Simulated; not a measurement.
## Te_C in SiC (F-43m), charge −1

One charge state (−1) of a substitutional impurity in SiC (F-43m), run in a cell of 54 host atoms with 1 C taken out and 1 Te put in.

Program: an electronic-structure code. Level of theory: plane-wave PAW DFT, r2SCAN; relaxation and single points of a defect supercell at fixed charge in a uniform background. Results are calculated unless marked as measured.

**1. The starting structure**

The cell holds 54 atoms: 27 Si, 26 C and 1 Te. Cell: a = 9.242 Å, b = 9.242 Å, c = 9.242 Å, α = 60.0°, β = 60.0°, γ = 60.0°. It derives from SiC (space group F-43m). Nearest the centre at fractional (0.417, 0.417, 0.417): Te28 at 0.00 Å, Si29 at 1.89 Å, Si33 at 1.89 Å, Si45 at 1.89 Å, Si27 at 1.89 Å, C46 at 3.08 Å, C34 at 3.08 Å, C16 at 3.08 Å. The cell carries charge −1.

As a file:

```xyz
54
Lattice="0.0000 6.5349 6.5349 6.5349 0.0000 6.5349 6.5349 6.5349 0.0000" Properties=species:S:1:pos:R:3 pbc="T T T"
Si    0.0000    0.0000    0.0000
C     1.0891    1.0891    1.0891
Si    2.1783    2.1783    0.0000
C     3.2674    3.2674    1.0891
Si    4.3566    4.3566    0.0000
C     5.4457    5.4457    1.0891
Si    2.1783    0.0000    2.1783
C     3.2674    1.0891    3.2674
Si    4.3566    2.1783    2.1783
C     5.4457    3.2674    3.2674
Si    6.5349    4.3566    2.1783
C     7.6240    5.4457    3.2674
Si    4.3566    0.0000    4.3566
C     5.4457    1.0891    5.4457
Si    6.5349    2.1783    4.3566
C     7.6240    3.2674    5.4457
Si    8.7132    4.3566    4.3566
C     9.8023    5.4457    5.4457
Si    0.0000    2.1783    2.1783
C     1.0891    3.2674    3.2674
Si    2.1783    4.3566    2.1783
C     3.2674    5.4457    3.2674
Si    4.3566    6.5349    2.1783
C     5.4457    7.6240    3.2674
Si    2.1783    2.1783    4.3566
C     3.2674    3.2674    5.4457
Si    4.3566    4.3566    4.3566
Te    5.4457    5.4457    5.4457
Si    6.5349    6.5349    4.3566
C     7.6240    7.6240    5.4457
Si    4.3566    2.1783    6.5349
C     5.4457    3.2674    7.6240
Si    6.5349    4.3566    6.5349
C     7.6240    5.4457    7.6240
Si    8.7132    6.5349    6.5349
C     9.8023    7.6240    7.6240
Si    0.0000    4.3566    4.3566
C     1.0891    5.4457    5.4457
Si    2.1783    6.5349    4.3566
C     3.2674    7.6240    5.4457
Si    4.3566    8.7132    4.3566
C     5.4457    9.8023    5.4457
Si    2.1783    4.3566    6.5349
C     3.2674    5.4457    7.6240
Si    4.3566    6.5349    6.5349
C     5.4457    7.6240    7.6240
Si    6.5349    8.7132    6.5349
C     7.6240    9.8023    7.6240
Si    4.3566    4.3566    8.7132
C     5.4457    5.4457    9.8023
Si    6.5349    6.5349    8.7132
C     7.6240    7.6240    9.8023
Si    8.7132    8.7132    8.7132
C     9.8023    9.8023    9.8023
```

Screening for the image-charge correction: ε∞ = 7.06, ε0 = 10.43, computed on the host (DFPT, PBEsol, on the r2SCAN cell), and a cell off the functional's own equilibrium shifts the ionic part.

The cell's shortest repeat is 9.2 Å.

The total moment is held at 1 μB.

**2. Relaxation, r2SCAN**

Random displacements of about 0.05 Å break the site symmetry at the start, so that the relaxation can reach a distorted minimum if there is one. Forces are taken on a 2×2×2 shifted mesh. The cell holds 1 electron more than the neutral one, with a uniform background that keeps it neutral on the whole. The electron count is odd, so at least one spin is unpaired; this run locks the moment at 1 μB.

The input, qm1_M1.relax/input.yaml:

```yaml
crystal:
  lattice:
    - [0.0, 2.17829624, 2.17829624]
    - [2.17829624, 0.0, 2.17829624]
    - [2.17829624, 2.17829624, 0.0]
  atoms:
    - { symbol: Si, position: [0.0, 0.0, 0.0] }
    - { symbol: C, position: [0.25, 0.25, 0.25] }
  supercell: [3, 3, 3]
  defects: [{ substitution: { at: 27, symbol: Te } }]
total_charge: -1
basis:
  ecutwfc: 500
  xc_grid: 2
hamiltonian:
  xc: r2scan
  pseudopotentials: { kind: paw, paw: { folder: soft_1 } }
kpoints:
  mp_grid: { grid: [2, 2, 2], shift: [0.5, 0.5, 0.5] }
magnetization:
  spin_polarized: true
  initial_magnetization: 1
  spin_locking: { lock_magnetization: hard }
scf:
  occupations: { method: fixed }
  max_iter: 100
output:
  forces: true
  charged_corrections: { epsilon: 7.06, static_epsilon: 10.43 }
relax:
  f_tol: 0.02
  max_steps: 80
  random_displacement: { amplitude: 0.05, seed: 2009 }
checkpoint:
  write: "../qm1_M1.relax.run"
  compress: false
  write_wavefunctions: true
  write_every: 100000
```

Command:

```
$ dft run input.yaml --threads 4 --pin off --max-ram 7536MiB --backend cpu --events-out ev --progress --plain --runs-dir out
```

Numbers of over 12 decimals in the logs are rounded to 6 here.

Log:

```text
[... repeated set-up lines and file paths are left out, and long positions are rounded to six places ...]
Warning: This run holds its total moment fixed (magnetization.spin_locking.lock_magnetization: hard) and mixes its density by anderson or broyden (scf.mixing.algorithm, typed or taken by auto). [...]
Engine: dft, aarch64-unknown-linux-gnu
Pseudopotentials: kind: paw
Pseudopotential: Si, paw, valence charge 4, recommended cutoff 500 eV (meta_gga), soft_1/Si.paw
Pseudopotential: C, paw, valence charge 4, recommended cutoff 500 eV (meta_gga), soft_1/C.paw
Pseudopotential: Te, paw, valence charge 16, recommended cutoff 500 eV (meta_gga), soft_1/Te.paw
Functional definition: r2SCAN
  parameter k0 = 0.174
  parameter k1 = 0.065
  parameter a1 = 4.9479
  exchange = r2scan_x(k0 = k0, k1 = k1, a1 = a1)
  correlation = r2scan_c
Crystal: 54 atoms, lattice volume = 558.142 Å³
Basis set: ecut = 500 eV, 14163 PW (Γ), exchange–correlation on 144×144×144 points (8 copies of the dense FFT grid, shifted against one another)
Bands: 169, of which v1, the nominal top of the filled ones, is band 115 counted from 1 (114 counted from 0)
Symmetry: 1 space group operations
k-points: 4 of 8 (time reversal used)
Non-local potential: Si, projectors of the file, l = 0: 2, l = 1: 2, l = 2: 1
Non-local potential: C, projectors of the file, l = 0: 2, l = 1: 2, l = 2: 1
Non-local potential: Te, projectors of the file, l = 0: 2, l = 1: 2, l = 2: 2, l = 3: 1
PAW form: soft (Blöchl's): semilocal exchange-correlation on the pseudo side does not see the compensation charge
PAW frozen core: Si, regenerated for the run's functional (the file was generated under x = pbe(κ = 0.804, μ = 0.219515), c = pbe(β = 0.066725))
PAW frozen core: C, regenerated for the run's functional (the file was generated under x = pbe(κ = 0.804, μ = 0.219515), c = pbe(β = 0.066725))
PAW frozen core: Te, regenerated for the run's functional (the file was generated under x = pbe(κ = 0.804, μ = 0.219515), c = pbe(β = 0.066725))
PAW one-centre angular grid: Si, 302 points (default); XC on 160 Gauss nodes
PAW one-centre angular grid: C, 302 points (default); XC on 219 of its mesh's 2255 points in the sphere
PAW one-centre angular grid: Te, 590 points (default); XC on 160 Gauss nodes
Initial density: superposition of atomic densities (chi_scale 0.1, normalization cell)
Starting moments: Σ|m| = 1 μB on 54 of 54 sites
Initial wavefunctions: pseudopotential atomic-orbital guess
Functional: x = r2scan, c = r2scan; τ floored in thin density (d = 2e-4 eV/Å³)
SCF iter   1: F=—  HF=-30805.624379 eV  |F-HF|=—  |Δ(HF+E_count)|=         —  Δρ=7.07e-2 (↑6.97e-2 ↓7.07e-2)  dr2=1.40e2  dr2_τ=3.67e0  dr2_m=7.08e-3  M=1.000 μB ∫|m|=1.000 μB  β_m=1.20  ethr=3.10e-3  ⟨swp⟩=5.8  Hψ=4689  notcnv=0  defer=408
preconditioner: auto → Resta (q_TF=auto, 2.352 Å⁻¹)  ε∞=3.9  [insulator: Δε(μ)=0.025 eV  Ē_g=13.720 eV  n_scr=112 (ndim 8)  ℏωp=23.3 eV  f_vac=0.000  ε∞_Penn≈3.9]
spin=Collinear: Resta preconditioning applied to the charge; magnetization (m = ρ↑ − ρ↓) channel mixes plain (no charge-response kernel on spin).
SCF iter   2: F=—  HF=-30779.237753 eV  |F-HF|=—  |Δ(HF+E_count)|=    2.64e1  Δρ=4.10e-2 (↑4.10e-2 ↓4.10e-2)  dr2=4.53e1  dr2_τ=1.85e-1  dr2_m=1.14e-3  M=1.000 μB ∫|m|=1.034 μB  β_m=1.20  ethr=3.10e-3  ⟨swp⟩=3.0  Hψ=2355  notcnv=0  defer=406  κ⁻¹=1.0e0(r=1)
SCF iter   3: F=—  HF=-30770.729831 eV  |F-HF|=—  |Δ(HF+E_count)|=    8.51e0  Δρ=1.58e-2 (↑1.58e-2 ↓1.57e-2)  dr2=3.86e0  dr2_τ=1.69e-2  dr2_m=2.42e-4  M=1.000 μB ∫|m|=1.095 μB  β_m=1.20  ethr=3.10e-3  ⟨swp⟩=3.4  Hψ=2363  notcnv=0  defer=412  κ⁻¹=6.0e-2(r=2)
SCF iter   4: F=—  HF=-30771.076610 eV  |F-HF|=—  |Δ(HF+E_count)|=   3.47e-1  Δρ=1.04e-2 (↑1.04e-2 ↓1.04e-2)  dr2=1.42e0  dr2_τ=7.12e-3  dr2_m=3.89e-5  M=1.000 μB ∫|m|=1.099 μB  β_m=1.20  ethr=1.68e-3  ⟨swp⟩=2.9  Hψ=2137  notcnv=0  defer=420  κ⁻¹=3.8e-3(r=3)
SCF iter   5: F=—  HF=-30771.323272 eV  |F-HF|=—  |Δ(HF+E_count)|=   2.47e-1  Δρ=1.23e-3 (↑1.19e-3 ↓1.23e-3)  dr2=4.65e-2  dr2_τ=3.33e-4  dr2_m=1.88e-4  M=1.000 μB ∫|m|=1.084 μB  β_m=1.20  ethr=6.21e-4  ⟨swp⟩=3.4  Hψ=1875  notcnv=0  defer=419  κ⁻¹=7.2e-5(r=4)
SCF iter   6: F=—  HF=-30771.319429 eV  |F-HF|=—  |Δ(HF+E_count)|=   3.84e-3  Δρ=8.52e-4 (↑8.49e-4 ↓8.52e-4)  dr2=1.58e-2  dr2_τ=7.73e-5  dr2_m=5.06e-6  M=1.000 μB ∫|m|=1.081 μB  β_m=1.20  ethr=2.03e-5  ⟨swp⟩=4.1  Hψ=1736  notcnv=0  defer=420  κ⁻¹=7.1e-5(r=5)
SCF iter   7: F=—  HF=-30771.321536 eV  |F-HF|=—  |Δ(HF+E_count)|=   2.11e-3  Δρ=3.79e-4 (↑3.79e-4 ↓3.58e-4)  dr2=2.26e-3  dr2_τ=1.09e-5  dr2_m=1.57e-5  M=1.000 μB ∫|m|=1.079 μB  β_m=1.20  ethr=6.89e-6  ⟨swp⟩=4.0  Hψ=1923  notcnv=0  defer=420  κ⁻¹=4.2e-6(r=6)
SCF iter   8: F=—  HF=-30771.321812 eV  |F-HF|=—  |Δ(HF+E_count)|=   2.76e-4  Δρ=1.97e-4 (↑1.97e-4 ↓1.95e-4)  dr2=6.44e-4  dr2_τ=3.18e-6  dr2_m=3.42e-6  M=1.000 μB ∫|m|=1.081 μB  β_m=1.20  ethr=9.87e-7  ⟨swp⟩=2.1  Hψ=2245  notcnv=0  defer=420  κ⁻¹=2.1e-6(r=7)
SCF iter   9: F=—  HF=-30771.322047 eV  |F-HF|=—  |Δ(HF+E_count)|=   2.35e-4  Δρ=4.07e-5 (↑3.71e-5 ↓4.07e-5)  dr2=2.74e-5  dr2_τ=2.02e-7  dr2_m=9.96e-7  M=1.000 μB ∫|m|=1.081 μB  β_m=1.20  ethr=2.81e-7  ⟨swp⟩=2.0  Hψ=1833  notcnv=0  defer=420  κ⁻¹=2.8e-7(r=8)
SCF iter  10: F=—  HF=-30771.322053 eV  |F-HF|=—  |Δ(HF+E_count)|=   5.15e-6  Δρ=2.18e-5 (↑1.99e-5 ↓2.18e-5)  dr2=6.89e-6  dr2_τ=3.25e-8  dr2_m=1.01e-7  M=1.000 μB ∫|m|=1.081 μB  β_m=1.20  ethr=4.37e-9  ⟨swp⟩=5.4  Hψ=4589  notcnv=0  κ⁻¹=1.3e-7(r=8)
SCF iter  11: F=—  HF=-30771.322050 eV  |F-HF|=—  |Δ(HF+E_count)|=   2.38e-6  Δρ=1.03e-5 (↑1.03e-5 ↓9.82e-6)  dr2=1.56e-6  dr2_τ=8.71e-9  dr2_m=3.67e-8  M=1.000 μB ∫|m|=1.080 μB  β_m=1.20  ethr=3.01e-9  ⟨swp⟩=4.4  Hψ=4095  notcnv=0  κ⁻¹=4.1e-7(r=8)
SCF iter  12: F=-30771.322050 eV  HF=-30771.322050 eV  |F-HF|=1.20e-7  |Δ(HF+E_count)|=   8.65e-8  Δρ=4.85e-6 (↑4.85e-6 ↓4.67e-6)  dr2=3.59e-7  dr2_τ=2.67e-9  dr2_m=3.56e-9  M=1.000 μB ∫|m|=1.080 μB  ethr=6.80e-10  ⟨swp⟩=4.0  Hψ=3188  notcnv=0
SCF 1 converged in 12 iterations: F = -30771.322050 eV  dr2 = 3.59e-7
  greatest PAW one-centre occupation: 0.999 electrons in one spin orbital (limit 2), on the Te atom at site 27 (counted from 0), in its partial waves of l = 2
relax step   1: F+E_penalty+E_count = -30771.32205037 eV  Δ(F+E_penalty+E_count) = +0.000e0 eV  max|allowed force component| = 1.433e1 eV/Å  Δτ_max = 0.0000 Å  (12 SCF iters, dr2 threshold 1.00e-5 eV, accepted)
[... the SCF cycles and remarks between the steps are left out from here to the last step ...]
[...]
SCF iter   2: F=—  HF=-30788.149723 eV  |F-HF|=—  |Δ(HF+E_count)|=   3.19e-5  Δρ=6.61e-5 (↑6.61e-5 ↓4.88e-5)  dr2=9.58e-5  dr2_τ=9.85e-8  dr2_m=9.17e-7  M=1.000 μB ∫|m|=1.126 μB  β_m=1.20  ethr=8.82e-8  ⟨swp⟩=2.0  Hψ=2100  notcnv=0  defer=420  κ⁻¹=1.0e0(r=1)
SCF iter   3: F=—  HF=-30788.149478 eV  |F-HF|=—  |Δ(HF+E_count)|=   2.45e-4  Δρ=2.86e-5 (↑2.44e-5 ↓2.86e-5)  dr2=1.58e-5  dr2_τ=2.73e-8  dr2_m=9.02e-8  M=1.000 μB ∫|m|=1.127 μB  β_m=1.20  ethr=4.18e-8  ⟨swp⟩=2.4  Hψ=1712  notcnv=0  defer=390  κ⁻¹=1.8e-1(r=2)
SCF iter   4: F=—  HF=-30788.149479 eV  |F-HF|=—  |Δ(HF+E_count)|=   8.17e-7  Δρ=1.46e-5 (↑1.11e-5 ↓1.46e-5)  dr2=2.92e-6  dr2_τ=9.10e-9  dr2_m=2.21e-7  M=1.000 μB ∫|m|=1.128 μB  β_m=1.20  ethr=6.89e-9  ⟨swp⟩=2.0  Hψ=1649  notcnv=0  defer=390  κ⁻¹=1.2e-2(r=3)
SCF iter   5: F=—  HF=-30788.149483 eV  |F-HF|=—  |Δ(HF+E_count)|=   4.18e-6  Δρ=5.47e-6 (↑4.64e-6 ↓5.47e-6)  dr2=6.42e-7  dr2_τ=1.38e-9  dr2_m=1.87e-8  M=1.000 μB ∫|m|=1.127 μB  β_m=1.20  ethr=1.27e-9  ⟨swp⟩=3.1  Hψ=2013  notcnv=0  defer=389  κ⁻¹=1.2e-3(r=4)
SCF iter   6: F=—  HF=-30788.149484 eV  |F-HF|=—  |Δ(HF+E_count)|=   3.68e-7  Δρ=2.41e-6 (↑2.41e-6 ↓2.37e-6)  dr2=1.16e-7  dr2_τ=3.08e-10  dr2_m=2.13e-9  M=1.000 μB ∫|m|=1.127 μB  β_m=1.20  ethr=2.81e-10  ⟨swp⟩=3.0  Hψ=1976  notcnv=0  defer=389  κ⁻¹=4.4e-4(r=5)
SCF iter   7: F=—  HF=-30788.149484 eV  |F-HF|=—  |Δ(HF+E_count)|=   5.15e-8  Δρ=1.24e-6 (↑1.24e-6 ↓1.19e-6)  dr2=2.71e-8  dr2_τ=8.48e-11  dr2_m=4.42e-10  M=1.000 μB ∫|m|=1.127 μB  β_m=1.20  ethr=4.37e-11  ⟨swp⟩=4.6  Hψ=3851  notcnv=0  κ⁻¹=1.2e-4(r=6)
SCF iter   8: F=-30788.149484 eV  HF=-30788.149484 eV  |F-HF|=1.11e-9  |Δ(HF+E_count)|=   1.46e-8  Δρ=5.33e-7 (↑4.53e-7 ↓5.33e-7)  dr2=4.55e-9  dr2_τ=1.50e-11  dr2_m=1.18e-10  M=1.000 μB ∫|m|=1.127 μB  ethr=1.18e-11  ⟨swp⟩=4.1  Hψ=3351  notcnv=0
SCF 10 converged in 8 iterations: F = -30788.149484 eV  dr2 = 4.55e-9
relax step  10: F+E_penalty+E_count = -30788.14948392 eV  Δ(F+E_penalty+E_count) = -7.623e-5 eV  max|allowed force component| = 1.633e-2 eV/Å  Δτ_max = 0.0034 Å  (8 SCF iters, accepted)
NSCF: frozen V_eff on 4 k-points
the band table was solved once a step of the walk had ended and its energy, with any forces and stress, was formed, with the checks that follow a solve (8089 applications of the Hamiltonian). They found nothing against the state; [...]
iter 1 solved again at ethr=1.99e-12 eV; its pass at ethr=3.10e-3 eV (dr2=4.56e-9 eV) is discarded
SCF iter   1: F=—  HF=-30788.149484 eV  |F-HF|=—  |Δ(HF+E_count)|=         —  Δρ=5.33e-7 (↑4.52e-7 ↓5.33e-7)  dr2=4.54e-9  dr2_τ=1.50e-11  dr2_m=1.18e-10  M=1.000 μB ∫|m|=1.127 μB  β_m=1.20  ethr=1.99e-12  ⟨swp⟩=2.4  Hψ=4701  notcnv=0
SCF iter   2: F=-30788.149484 eV  HF=-30788.149484 eV  |F-HF|=7.71e-10  |Δ(HF+E_count)|=   1.11e-9  Δρ=3.70e-7 (↑3.56e-7 ↓3.70e-7)  dr2=2.53e-9  dr2_τ=6.32e-12  dr2_m=1.01e-11  M=1.000 μB ∫|m|=1.127 μB  ethr=1.98e-12  ⟨swp⟩=2.0  Hψ=2260  notcnv=0
SCF 11 converged in 2 iterations: F = -30788.149484 eV  dr2 = 2.53e-9
NSCF: frozen V_eff on 4 k-points
the band table was solved once a step of the walk had ended and its energy, with any forces and stress, was formed, with the checks that follow a solve (5020 applications of the Hamiltonian). They found nothing against the state; [...]
SCF converged after 2 iterations
Stability not checked: this state was not tested for a lower state beside it, because the mixer in use, unlike msr1, does not test its closes by its own steps (another_mixer; see scf.mixing.algorithm and scf.lower_state_search)
Magnetization: 1.0000 μB (115.0000 up, 114.0000 down)
Absolute magnetization: 1.1295 μB (∫|ρ↑−ρ↓|, with the PAW one-centre terms)
Spin contamination: 0.0485 ħ² per cell (⟨S²⟩ above its minimum at these occupations)
Per-site moments (μB) at R_I (Å): [(0.000964085, 0.775248), (0.00274363, 0.775248), (0.00382718, 0.762612), [... 51 left out ...]
Free energy (F): -30788.149484 eV
Harris-Foulkes:  -30788.149484 eV  (|F-HF|=7.71e-10)
Internal energy: -30788.149484 eV  (E = F + TS)
E sigma→0 (E₀):  -30788.149484 eV
Fermi energy:    12.468085 (↑ 12.472601, ↓ 12.055827) eV
--- Per-component energies (eV) ---
  E_band       = 546.766453
  E_kinetic    = 3756.136308
  E_local      = -4206.840229  (includes V_loc(G=0)·N_el)
  E_nonlocal   = 1244.766596
  E_hartree    = 1762.642024
  E_xc         = -2829.835801
  E_vxc        = -3261.172837  (∫ρ·V_xc dr)
  E_paw        = -21339.452348  (= ΣΔE_a)
  E_vpaw       = -664.809451  (= ΣTr[D̂ρ^β])
  E_aug_tail   = 0.000403  (compensation charges beyond the density's cutoff)
  E_vtau       = 153.401517  (kinetic-family band-sum trace: ∫τ·v_τ [+ j·A + Jᵃ·Aᵃ] dr)
  E_ewald      = -9173.143496
  E_core_change = -2.422941  (= ΣΔE_core)
  E_smearing   = -0.000000  (= −TS)
  E_closure    = 0.000000  (closes the sum)
  E_deformation_potential = -18.678039  (in the stress; not in F)
  Σ components = -30788.149484   (vs F -30788.149484, Δ=0.00e0)
--- Forces (eV/Å), atoms counted from 1 ---
  atom   1  Si    -0.00027647    -0.00190812     0.00022841
  atom   2  C     -0.00036090     0.00053566    -0.00007718
  [... 9 atoms left out ...]
  atom  12  C      0.00235064     0.00216332    -0.00250473
  [... 3 atoms left out ...]
  atom  16  C      0.00283629    -0.00139457    -0.00220927
  [... 10 atoms left out ...]
  atom  27  Si     0.00156708     0.00544568     0.00214596
  atom  28  Te    -0.00681706     0.01620322     0.00013904
  atom  29  Si    -0.00653517    -0.00125128     0.00341851
  atom  30  C      0.00000324     0.00041526     0.00084597
  [... 2 atoms left out ...]
  atom  33  Si     0.00051083     0.00124049     0.00258347
  atom  34  C     -0.00152715     0.00550805    -0.00151204
  [... 10 atoms left out ...]
  atom  45  Si     0.00143156    -0.00057255    -0.00576269
  atom  46  C      0.00116634     0.00016755    -0.00006111
  [... 8 atoms left out ...]
  max |Σ_I F_I| component: 5.50e-3 eV/Å
--- Charged-cell corrections in eV (Makov–Payne, q = -1.000 e, ε = 10.430) ---
  F (periodic)     = -30788.149484  (uncorrected; the corrections below are reported, never added to it)
  E_corr1          = +0.242156  (monopole, q²α_M/2εL)
  F Makov-Payne    = -30787.907328  (F + E_corr1; no measured alignment; for a localised charge, not one spread in a band: unchecked)
  no potential alignment in this run, which stands beside a crystal: run the host's input off dft write-host-input, and read the two finished runs by dft place-levels (neither reads a slab, a wire or a sheet, whose cell leaves a vacuum)
--- Band table (eV; the first three rows and the last of 8) ---
  k-point 0 ↑: bands = ["-27.0758", "-27.0572", "-27.0292", "-27.0090", [... 161 left out ...] "18.6258", "18.8197", "18.8310", "18.9335"]
  k-point 1 ↑: bands = ["-27.0758", "-27.0572", "-27.0292", "-27.0090", [... 161 left out ...] "18.6133", "18.6281", "18.6997", "18.7505"]
  [... further k-points left out ...]
--- Relaxed structure (10 steps of the walk, 10 accepted, 0 SCFs on fresh bases) ---
  F+E_penalty+E_count = -30788.14948392 eV   max|allowed force component| = 1.633e-2 eV/Å
  atoms:
    - { symbol: Si, position: [0.000634, -0.000631, 0.000826] }
    - { symbol: C, position: [0.083038, 0.081782, 0.085069] }
    [... 9 atoms left out ...]
    - { symbol: C, position: [0.075985, 0.418867, 0.754173] }
    [... 3 atoms left out ...]
    - { symbol: C, position: [0.078519, 0.754138, 0.417958] }
    [... 10 atoms left out ...]
    - { symbol: Si, position: [0.308423, 0.307163, 0.307556] }
    - { symbol: Te, position: [0.410825, 0.409754, 0.420933] }
    - { symbol: Si, position: [0.311916, 0.310660, 0.735541] }
    - { symbol: C, position: [0.419505, 0.418251, 0.755167] }
    [... 2 atoms left out ...]
    - { symbol: Si, position: [0.317675, 0.718751, 0.316373] }
    - { symbol: C, position: [0.418110, 0.755549, 0.417505] }
    [... 10 atoms left out ...]
    - { symbol: Si, position: [0.719918, 0.316461, 0.316394] }
    - { symbol: C, position: [0.756776, 0.416867, 0.417515] }
    [... 8 atoms left out ...]
```

Elapsed: 8.6 min, on 4 threads of Arm Neoverse V2, shared host; peak memory 3.3 GiB.

Step by step:

| step | energy less that of the first step (eV) | largest force component (eV/Å) |
| --- | --- | --- |
| 1 | 0.0000 | 14.3338 |
| 2 | -11.3745 | 5.8579 |
| 3 | -16.2520 | 1.6638 |
| 4 | -16.7378 | 0.5166 |
| 5 | -16.8163 | 0.1316 |
| 6 | -16.8235 | 0.0947 |
| 7 | -16.8262 | 0.0459 |
| 8 | -16.8270 | 0.0312 |
| 9 | -16.8274 | 0.0226 |
| 10 | -16.8274 | 0.0163 |

The atoms that moved most (Å, from the sites as typed, ahead of the random displacement, the mean shift of all atoms taken out):

| atom | dx | dy | dz | length |
| --- | --- | --- | --- | --- |
| Si27 | -0.340 | -0.340 | -0.334 | 0.585 |
| Si29 | 0.301 | 0.301 | -0.288 | 0.514 |
| Si33 | 0.229 | -0.222 | 0.238 | 0.398 |
| Si45 | -0.221 | 0.229 | 0.238 | 0.397 |
| Te28 | -0.018 | -0.019 | -0.083 | 0.087 |
| C22 | -0.041 | 0.043 | -0.038 | 0.071 |
| C10 | 0.043 | -0.041 | -0.038 | 0.071 |
| C26 | -0.041 | -0.041 | 0.041 | 0.070 |

The largest force component ends at 0.0163 eV/Å, within the tolerance of 0.02 eV/Å. The energy fell by 16.83 eV, counted from the randomly displaced start.

Neighbours of Te28 at the end:

| atom | distance (Å) |
| --- | --- |
| Si33 | 2.333 |
| Si45 | 2.334 |
| Si29 | 2.376 |
| Si27 | 2.403 |
| C10 | 3.065 |
| C22 | 3.066 |
| C12 | 3.088 |
| C24 | 3.089 |
| C26 | 3.114 |
| C16 | 3.128 |
| C40 | 3.130 |

(Continued in part 2 of 2.)

[Logs are printed without paths, hosts, clocks, repeated set-up lines and the standing remarks that a program may print on its own settings, such as how far it seeks lower states.]

[Hosts, paths, dates, database ids (printed as entryN), source tags and the programs' standing remarks are cut or masked in the printed files.]

[A defect's name tells the site on which it was built; relaxed atoms can leave that site.]

[For some hosts the program warned that the k-mesh of the response run may be too coarse for force constants and the static dielectric constant; such warnings are not shown here.]
